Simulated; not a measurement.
# Al_i (6-fold void) in AlN (P6_3mc), charge +2, part 2 of 2

One charge state (+2) of a self-interstitial in AlN (P6_3mc), run in a cell of 72 host atoms with 1 Al put in.

Plane-wave PAW DFT, r2SCAN; relaxation and single points of a defect supercell at fixed charge in a uniform background.

So far: The structure; Geometry, r2SCAN.

### Step 3. Single point

Level of this step: plane-wave PAW DFT, r2SCAN; single point of a charged defect supercell on the structure relaxed with r2SCAN.

Defect states can disperse in a cell of this size, so the energy is taken again at a 2×2×2 shifted mesh, on the relaxed structure. This run also reports how far each state near the gap is spread, and the spin density at the nuclei.

The sampling is now a 2×2×2 shifted mesh.

Contents of qp2_M1.point/input.yaml:

```yaml
crystal:
  checkpoint: "../qp2_M1.relax.run"
  host: checkpoint
total_charge: 2
basis:
  ecutwfc: 500
  xc_grid: 2
hamiltonian:
  xc: r2scan
kpoints:
  mp_grid: { grid: [2, 2, 2], shift: [0.5, 0.5, 0.5] }
magnetization:
  spin_polarized: true
  initial_magnetization: 1
  spin_locking: { lock_magnetization: hard }
scf:
  occupations: { method: fermi_dirac, width: 0.01 }
  max_iter: 60
output:
  forces: true
  eigenvalues: true
  charged_corrections:
    epsilon: [4.48, 4.48, 4.71]
    static_epsilon: [8.13, 8.13, 9.66]
    defect_position: [0.768304, 0.717485, 0.095]
  eigenstates: { localisation: true }
  populations: true
  efg: {}
  band_densities: [{ bands: [v1, v1] }, { bands: [c1, c1] }]
  write_density: true
  write_potential: true
  volumetric_format: npy
  elf: true
checkpoint:
  read: "../qp2_M1.relax.run"
  write: "../qp2_M1.point.run"
  compress: false
  write_wavefunctions: false
  write_every: 100000
```

Run with:

```
> dft run input.yaml --threads 4 --pin off --max-ram 7536MiB --backend cpu --events-out ev --progress --plain --runs-dir out
```

Numbers of over 12 decimals in the logs are rounded to 6 here.

What it wrote:

```text
[...]
crystal.checkpoint: the structure is that of <dir>, a `relax` run, at its step 11: its result, under r2scan at a charge of 2 e; 73 atoms read, 0 with a starting moment; crystal.structure_sha256 for this input is
[...]
Crystal: 73 atoms, lattice volume = 749.039 Å³
Basis set: ecut = 500 eV, 18913 PW (Γ), exchange–correlation on 144×144×150 points (8 copies of the dense FFT grid, shifted against one another)
Bands: 218, of which v1, the nominal top of the filled ones, is band 145 counted from 1 (144 counted from 0)
Symmetry: 1 space group operations
[...]
k-points: 4 of 8 (time reversal used)
[...]
Stability of the state it starts from, as read at its close in the collinear treatment: not read, because the mixer in use, unlike msr1, does not test its closes by its own steps (another_mixer); its run was given moments
Starting moments: Σ|m| = 1 μB on 73 of 73 sites; this step starts from the density that it was given
[...]
SCF iter   9: F=-33978.377638 eV  HF=-33978.377638 eV  |F-HF|=1.05e-9  |Δ(HF+E_count)|=  8.51e-10  Δρ=6.76e-7 (↑6.76e-7 ↓6.67e-7)  dr2=9.62e-9  dr2_τ=9.97e-11  dr2_m=2.20e-10  M=1.000 μB ∫|m|=1.104 μB  ethr=1.15e-11  ⟨swp⟩=6.5  Hψ=7272  notcnv=0
SCF 1 converged in 9 iterations: F = -33978.377638 eV  dr2 = 9.62e-9
[...]
this state was not tested for a lower state beside it, because the mixer in use, unlike msr1, does not test its closes by its own steps (another_mixer; see scf.mixing.algorithm and scf.lower_state_search)
SCF converged after 9 iterations
Magnetization: 1.0000 μB (145.0000 up, 144.0000 down)
Absolute magnetization: 1.1116 μB (∫|ρ↑−ρ↓|, with the PAW one-centre terms)
[...]
Per-site moments (μB) at R_I (Å): [(2.2762711990124617e-5, 0.774661), (0.000152019, 0.777197), (0.000463483, 0.777197), [... 70 left out ...]
Free energy (F): -33978.377638 eV
[...]
Internal energy: -33978.377638 eV  (E = F + TS)
E sigma→0 (E₀):  -33978.377638 eV
Fermi energy:    11.177698 (↑ 11.442261, ↓ 9.454099) eV
[...]
--- Forces (eV/Å), atoms counted from 1 ---
  atom   1  Al     0.02397927    -0.01467045    -0.01486815
  atom   2  Al    -0.02520277     0.01510645    -0.01660870
  [... 33 atoms left out ...]
  atom  36  N      0.02885477     0.03579786    -0.00962650
  [... 2 atoms left out ...]
  atom  39  N      0.02879032     0.00537082     0.03720682
  [... 7 atoms left out ...]
  atom  47  N      0.04927463    -0.03583422     0.02089487
  [... 12 atoms left out ...]
  atom  60  N     -0.06149155     0.04154447     0.02437643
  [... 1 atom left out ...]
  atom  62  Al    -0.04001112     0.01812605    -0.01596688
  [... 2 atoms left out ...]
  atom  65  Al     0.01674397    -0.03015049    -0.01693135
  [... 2 atoms left out ...]
  atom  68  N     -0.02302610    -0.03820930    -0.01321852
  [... 1 atom left out ...]
  atom  70  Al    -0.02598077     0.01350913    -0.02752400
  atom  71  N      0.00501219    -0.02444779     0.03643720
  [... 1 atom left out ...]
  atom  73  Al     0.00133804     0.00026923     0.01420960
  max |Σ_I F_I| component: 6.33e-2 eV/Å
--- PAW observables at the nuclei: V_zz in 10²¹ V/m², potentials from the cell's mean, atoms counted from 1 ---
  [... 70 lines on atoms farther from the defect left out ...]
  atom  36  N  V_zz =    +0.248738   η = 0.1204   by run symmetry: allowed
            electrostatic potential = -515.741658 V   contact ρ = 1409.697023 e/Å³   contact ρ_s (e/Å³): all electrons +0.348454, valence +0.370265
  [... 4 lines on atoms farther from the defect left out ...]
  atom  39  N  V_zz =    +0.522291   η = 0.6358   by run symmetry: allowed
[...]
atom  47  N  V_zz =    +0.539004   η = 0.6198   by run symmetry: allowed
[...]
atom  60  N  V_zz =    +0.220606   η = 0.2000   by run symmetry: allowed
[...]
atom  62  Al V_zz =    +5.404498   η = 0.4437   by run symmetry: allowed
[...]
atom  65  Al V_zz =    -3.929607   η = 0.8909   by run symmetry: allowed
[...]
atom  68  N  V_zz =    +0.251499   η = 0.1211   by run symmetry: allowed
[...]
atom  70  Al V_zz =    +5.405554   η = 0.4198   by run symmetry: allowed
[...]
atom  71  N  V_zz =    +0.523702   η = 0.6394   by run symmetry: allowed
[...]
atom  73  Al V_zz =    -1.678300   η = 0.0243   by run symmetry: allowed
[...]
F Makov-Payne    = n/a  (the rows are of the electrons' constant alone; dft place-levels tells what screens the charge)
[...]
--- Band table (eV; the first three rows and the last of 8) ---
[...]
[... further k-points left out ...]
--- Löwdin populations: 73 sites ---
  site symbol       q [e]    m [muB]
     0     Al      1.8291     0.0006
     1     Al      1.8296     0.0007
  [... 33 atoms left out ...]
    35      N      6.0049     0.0299
  [... 2 atoms left out ...]
    38      N      6.0543     0.0789
  [... 7 atoms left out ...]
    46      N      6.0545     0.0795
  [... 12 atoms left out ...]
    59      N      6.0042     0.0293
  [... 1 atom left out ...]
    61     Al      1.8514     0.0276
  [... 2 atoms left out ...]
    64     Al      1.8219     0.0009
  [... 2 atoms left out ...]
    67      N      6.0050     0.0299
  [... 1 atom left out ...]
    69     Al      1.8519     0.0282
    70      N      6.0545     0.0788
  [... 1 atom left out ...]
    72     Al      2.2219     0.4316
  spilling = 0.009109 (of n_electrons = 289.000000)
--- Band densities, each state counted as filled ---
  window                                       electrons  max residual (eV)  cut levels
  bands: [v1, v1]                    1.000000 + 1.000000             4.9e-4           0
  bands: [c1, c1]                    1.000000 + 1.000000             3.0e-4           0
```

Run time: 3.3 min. Hardware: 4 threads of Arm Neoverse V1, shared host; peak memory 4.5 GiB.

Under r2SCAN at a 2×2×2 shifted mesh the largest force component on this structure is 0.06 eV/Å.

States next to the filling edge at the first k-point, on the run's own zero (eigenstates.tsv). The participation number counts the atoms that a state is spread over, of 73; bands count from 0.

| spin | band | energy (eV) | occupation | participation | largest share on | share |
| --- | --- | --- | --- | --- | --- | --- |
| down | 138 | 6.547 | 1.00 | 34.7 | N40 | 0.05 |
| down | 139 | 6.567 | 1.00 | 34.9 | N48 | 0.07 |
| down | 140 | 6.741 | 1.00 | 39.2 | N8 | 0.04 |
| down | 141 | 6.761 | 1.00 | 37.2 | N24 | 0.06 |
| down | 142 | 6.799 | 1.00 | 35.5 | N48 | 0.05 |
| down | 143 | 6.904 | 1.00 | 42.3 | N7 | 0.04 |
| down | 144 | 12.081 | 0.00 | 10.2 | Al73 | 0.27 |
| down | 145 | 12.775 | 0.00 | 42.9 | Al41 | 0.06 |
| down | 146 | 12.870 | 0.00 | 40.7 | Al65 | 0.06 |
| down | 147 | 13.125 | 0.00 | 54.7 | Al33 | 0.05 |
| down | 148 | 13.185 | 0.00 | 52.7 | Al65 | 0.04 |
| up | 139 | 6.553 | 1.00 | 34.3 | N48 | 0.07 |
| up | 140 | 6.723 | 1.00 | 39.7 | N40 | 0.05 |
| up | 141 | 6.744 | 1.00 | 36.5 | N24 | 0.06 |
| up | 142 | 6.789 | 1.00 | 35.2 | N48 | 0.05 |
| up | 143 | 6.891 | 1.00 | 41.0 | N7 | 0.04 |
| up | 144 | 10.376 | 1.00 | 7.8 | Al73 | 0.30 |
| up | 145 | 12.701 | 0.00 | 41.9 | Al41 | 0.06 |
| up | 146 | 12.815 | 0.00 | 39.0 | Al33 | 0.06 |
| up | 147 | 13.065 | 0.00 | 54.3 | Al33 | 0.04 |
| up | 148 | 13.154 | 0.00 | 51.4 | Al65 | 0.04 |
| up | 149 | 13.316 | 0.00 | 64.1 | Al38 | 0.03 |

Under r2SCAN at the first k-point of a 2×2×2 shifted mesh, the highest filled state is spin up, spread over 8 of 73 atoms, and the lowest empty one, 1.71 eV above it, is spin down, spread over 10 of 73 atoms.

Valence electrons by atom (Löwdin), nearest atoms first, with the excess over far atoms of the same element, which can also hold differences between inequivalent host sites (the log counts sites from 0):

| atom | distance from the centre (Å) | electrons | excess |
| --- | --- | --- | --- |
| Al73 | 0.88 | 2.222 | 0.396 |
| N68 | 1.80 | 6.005 | -0.067 |
| N60 | 1.80 | 6.004 | -0.068 |
| N71 | 1.92 | 6.054 | -0.018 |
| Al70 | 1.99 | 1.852 | 0.026 |
| Al62 | 1.99 | 1.851 | 0.025 |
| Al65 | 2.08 | 1.822 | -0.004 |
| N36 | 2.72 | 6.005 | -0.067 |

The largest moments in the atoms' spheres: Al73 0.09, N47 0.07, N39 0.07, N71 0.07, N68 0.02, N36 0.02 μB.

Isotropic hyperfine couplings from the contact spin densities (Fermi contact term with core polarisation, no dipolar part), the largest:

| atom | isotope | distance from the centre (Å) | contact spin density (e/Å³) | A (MHz) |
| --- | --- | --- | --- | --- |
| Al73 | 27Al | 0.88 | 6.31 | 1090.5 |
| N47 | 14N | 2.86 | 0.707 | 33.9 |
| N39 | 14N | 2.86 | 0.705 | 33.7 |
| N71 | 14N | 1.92 | 0.704 | 33.7 |
| N68 | 14N | 1.80 | 0.349 | 16.7 |
| N36 | 14N | 2.72 | 0.348 | 16.7 |
| N60 | 14N | 1.80 | 0.341 | 16.3 |
| Al38 | 27Al | 2.89 | -0.0786 | -13.6 |
| Al70 | 27Al | 1.99 | -0.0785 | -13.6 |
| Al62 | 27Al | 1.99 | -0.0773 | -13.4 |

Spin density in the bc plane at fractional x = 0.768, through the centre, with atoms of Al and N within 0.45 Å of it.

Values in units of 1e-2 e/Å³, 13 rows by 16 columns, each cell a mean:
```
 0.0  0.0  0.0  0.0  0.0  0.0  0.0  0.0  0.0  0.0  0.1  0.0  0.1  0.1  0.0  0.0
 0.0  0.0  0.0  0.0  0.0  0.0  0.0  0.0  0.0  0.0 -0.1 -0.1 -0.1  0.0  0.0  0.0
 0.0  0.0  0.0  0.0  0.0  0.0  0.0  0.0  0.0  0.0  0.0  0.0  0.0  0.0  0.0  0.0
 0.0  0.0  0.0  0.0  0.0  0.0  0.0  0.0 -0.1 -0.1  0.0  0.0  0.0  0.0 -0.1  0.0
 0.0  0.0  0.0  0.0  0.0  0.0  0.0  0.0  0.0  0.0  0.0  0.0  0.0  0.0  0.0  0.0
 0.0  0.0  0.0  0.0  0.0  0.0  0.0  0.0  0.0  0.0  0.0  0.0  0.0  0.0  0.0  0.0
 0.0  0.0  0.0  0.0  0.0  0.0  0.0  0.0  0.0  0.0  0.0  0.0  0.0  0.0  0.0  0.0
 0.0  0.0  0.0  0.0  0.0  0.0  0.0  0.0  0.0  0.0  0.0  0.0  0.0  0.0  0.0  0.0
 0.1  0.0  0.0  0.0  0.0  0.0  0.1  0.2  0.3  0.1  0.0  0.0  0.0  0.0  0.3  0.3
 0.3  0.1  0.0  0.0  0.0  0.0  0.2  0.5  0.9  0.2  0.0  0.0  0.0  0.0  0.8  0.6
 0.0  0.0  0.0  0.0  0.0  0.0  0.0  0.0  1.6  4.0  0.4  0.1  0.1  3.0  3.0  0.1
 0.0  0.0  0.0  0.0  0.0  0.0  0.0  0.1  0.5  0.6  2.3  4.2  3.2  0.7  0.6  0.2
 0.0  0.0  0.0  0.0  0.0  0.0  0.0  0.0  0.0  1.4  5.4  7.2  6.3  2.5  0.0  0.0
```
Columns run along b (9.3 Å), rows up along c (10.0 Å). Atoms in or near the plane, at fractional coordinates: Al at (0.22, 0.50), N at (0.22, 0.19), Al at (0.22, 0.00), N at (0.22, 0.69), Al at (0.56, 0.50), N at (0.56, 0.20), Al at (0.55, 0.98), N at (0.56, 0.69), Al at (0.89, 0.50), N at (0.88, 0.20), Al at (0.89, 0.98), N at (0.89, 0.69).

ELF of down spins in the bc plane at fractional x = 0.768, through the centre, with atoms of Al and N within 0.45 Å of it. It is the smooth field of the valence electrons, not physical close to the nuclei.

Values, 13 rows by 16 columns, each cell a mean:
```
0.66 0.65 0.31 0.03 0.16 0.60 0.67 0.43 0.04 0.04 0.46 0.63 0.56 0.12 0.03 0.25
0.40 0.39 0.18 0.07 0.12 0.33 0.43 0.27 0.10 0.10 0.27 0.41 0.33 0.14 0.09 0.19
0.17 0.17 0.38 0.47 0.42 0.23 0.14 0.34 0.50 0.49 0.31 0.13 0.24 0.46 0.52 0.41
0.39 0.40 0.79 0.52 0.75 0.58 0.26 0.75 0.60 0.63 0.73 0.23 0.60 0.74 0.50 0.79
0.26 0.29 0.75 0.66 0.76 0.45 0.17 0.64 0.73 0.74 0.60 0.15 0.45 0.76 0.70 0.74
0.16 0.16 0.33 0.47 0.39 0.18 0.15 0.23 0.39 0.37 0.21 0.16 0.18 0.33 0.40 0.28
0.62 0.60 0.22 0.03 0.09 0.54 0.62 0.39 0.04 0.04 0.43 0.63 0.55 0.10 0.03 0.23
0.59 0.58 0.30 0.06 0.18 0.52 0.60 0.43 0.11 0.10 0.39 0.55 0.47 0.17 0.07 0.32
0.24 0.23 0.15 0.17 0.15 0.19 0.26 0.16 0.17 0.18 0.15 0.18 0.16 0.18 0.19 0.14
0.24 0.33 0.69 0.70 0.71 0.47 0.17 0.57 0.72 0.69 0.62 0.28 0.52 0.71 0.70 0.67
0.30 0.43 0.78 0.41 0.71 0.59 0.21 0.70 0.61 0.50 0.75 0.34 0.66 0.65 0.47 0.79
0.10 0.18 0.61 0.81 0.71 0.29 0.08 0.36 0.74 0.78 0.55 0.16 0.41 0.74 0.79 0.50
0.37 0.36 0.13 0.09 0.09 0.31 0.38 0.23 0.15 0.20 0.31 0.43 0.37 0.21 0.17 0.15
```
Columns run along b (9.3 Å), rows up along c (10.0 Å). Atoms in or near the plane, at fractional coordinates: Al at (0.22, 0.50), N at (0.22, 0.19), Al at (0.22, 0.00), N at (0.22, 0.69), Al at (0.56, 0.50), N at (0.56, 0.20), Al at (0.55, 0.98), N at (0.56, 0.69), Al at (0.89, 0.50), N at (0.88, 0.20), Al at (0.89, 0.98), N at (0.89, 0.69).

ELF in the bc plane at fractional x = 0.768, through the centre, with atoms of Al and N within 0.45 Å of it. It is the smooth field of the valence electrons, not physical close to the nuclei.

Ten even steps from '0' (0.02) to '9' (0.84), each cell a mean:
```
88751001678730002455410004
77752002677740003566520004
55531001355521002455420013
23210000123211111122111111
11124544211135553211245553
41378898721589998512689998
61599569942798479723896589
51488349841697379722796389
31379999721489998511599998
10148997410258985200269985
12112221112111111122111111
66630000366520001566510002
88861001688740003788720005
77752002677741003677630015
56531001356521001355310013
23210000123210110122101101
11124554211134554211245543
31378998731489988633788997
51599569951698469844895599
41598349841598359834894499
20379999720379998612699997
00148997410147986433468973
12111221112113444566544421
56530000366520002555420002
```
Columns run along b (9.3 Å), rows up along c (10.0 Å). Atoms in or near the plane, at fractional coordinates: Al at (0.22, 0.50), N at (0.22, 0.19), Al at (0.22, 0.00), N at (0.22, 0.69), Al at (0.56, 0.50), N at (0.56, 0.20), Al at (0.55, 0.98), N at (0.56, 0.69), Al at (0.89, 0.50), N at (0.88, 0.20), Al at (0.89, 0.98), N at (0.89, 0.69).

From the caveats of place-levels on the r2SCAN run of this state at a 2×2×2 shifted mesh, each cut to its opening words:

- charge +2 (1 μB): it parts from the run at its places by a charge that spreads by about 1.9 Å along one vector (1.4 Å or more is wide), by its potential at epsilon [4.48, 4.48, [...]
- charge +2 (1 μB): the far atoms show a dipole or second moment of the defect's charge, for which the correction takes or leaves out 0.066 eV: further moments aren't read, and [...]
- charge +2 (1 μB): its displacements don't fall off away from the defect: farther atoms stand 0.026 Å off the host's places
- charge +2 (1 μB): flagged: stability check not made

### Step 4. What came out

```json
{
 "charge": "+2",
 "total moment": "1.00 μB, locked in the input",
 "energy gained in the first finished relaxation of this state as set up": "13.49 eV, from the start as set up",
 "largest displacement from the places given at the start": "0.88 Å",
 "neighbours of Al73": "N 1.84, N 1.84, N 1.84, Al 2.40, Al 2.40, Al 2.40, Al 2.40, Al 2.40, Al 2.40 Å",
 "correction by place-levels, image charge and alignment (r2SCAN)": "1.41 eV",
 "highest filled state at the first k-point": "spin up, spread over 8 of 73 atoms",
 "lowest empty state at the first k-point": "1.71 eV above it, spin down, spread over 10 of 73 atoms",
 "largest contact hyperfine coupling": "1090 MHz (27Al, Al73)"
}
```

What this shows: At charge +2 the cell relaxes by 13.49 eV from its start (a figure that depends in part on that start) in its first finished relaxation; after the last one (r2SCAN) atoms stand up to 0.88 Å from the places given at the start; at the first k-point the highest filled state is spread over 8 of 73 atoms and the lowest empty one lies 1.71 eV above it. place-levels (r2SCAN) holds charge +2 at 1 μB, and puts (+3/+2) at 2.97 eV and (+2/+1) at 3.12 eV above the valence top, with a gap of 4.88 eV. The energy fell by 13.493 eV from the randomly displaced start; against the sites as typed, Al73 ends farthest off, by 0.88 Å, once the mean shift is taken out. Al73 ends 0.88 Å from where it was put, so the defect's name tells the start alone. Against a neutral run at the same places, place-levels reads the difference in charge as wide (1.92 Å where it is widest against the cell, wide from 1.40 Å); the carrier so read can be that of either run. Keep in mind: r2SCAN makes the gap too small and tends to spread out bound carriers.

[Logs are printed without paths, hosts, clocks, repeated set-up lines and the standing remarks that a program may print on its own settings, such as how far it seeks lower states.]

[Hosts, paths, dates, database ids (printed as entryN), source tags and the programs' standing remarks are cut or masked in the printed files.]

[A defect's name tells the site on which it was built; relaxed atoms can leave that site.]

[For some hosts the program warned that the k-mesh of the response run may be too coarse for force constants and the static dielectric constant; such warnings are not shown here.]
